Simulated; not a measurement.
In doubt: one-shot GW on d or f shells is unsure, so the values of those runs are not to be relied on.

Planning a GW calculation on AgBr (Bromargyrite).

```xyz
2
Lattice="0.0000 2.8872 2.8872 2.8872 0.0000 2.8872 2.8872 2.8872 0.0000" Properties=species:S:1:pos:R:3 pbc="T T T"
Ag    0.0000    0.0000    0.0000
Br    2.8872    2.8872    2.8872
```

The cell and positions come from the Crystallography Open Database and are kept as given unless a step says otherwise.

Runs so far (start PBE, PAW set soft_1 files, 4×4×4 mesh). Times are wall times on 1 × NVIDIA H100 80GB HBM3 (shared by 6 runs) with 3 threads of AMD EPYC 7R13 (Zen 3), shared host, good to a factor of about two.

```tsv
bands summed	cutoff (eV)	gap on the mesh (eV)	time
63	60	1.544	5.8 s
156	120	1.661	6.7 s
```

What should the next rung give, with 322 bands and screening to 200 eV, and where is the limit?

The error falls about as one over the bands when the cutoff rises with them. A line through the two highest rungs given predicts 1.703 eV; the run gave 1.726 eV, a miss of 0.023 eV, so the law fails here: the steps don't follow it yet. The two highest rungs put the limit near 1.786 eV, the pair below near 1.741 eV; neither can be trusted until a further rung is run.

Gaps are over the mesh's points; an edge off the mesh would be missed. Limits: not at the basis limit; d shell near the gap, gap tends to lie low; no spin-orbit coupling; coarse k mesh.

[Paths, hosts, dates, memory and timing lines, banners, echoed tables and standing remarks are left out of the program output.]

[Logs are printed without paths, hosts, clocks, repeated set-up lines and the standing remarks that a program may print on its own settings, such as how far it seeks lower states.]

[Runs of the session that timed out or met a known fault of the program may be left out.]

[Cells called generated may have been cut or substituted from an entry of the Crystallography Open Database or the Materials Project.]

[Hosts, paths, dates, database ids (printed as entryN), source tags and the programs' standing remarks are cut or masked in the printed files.]
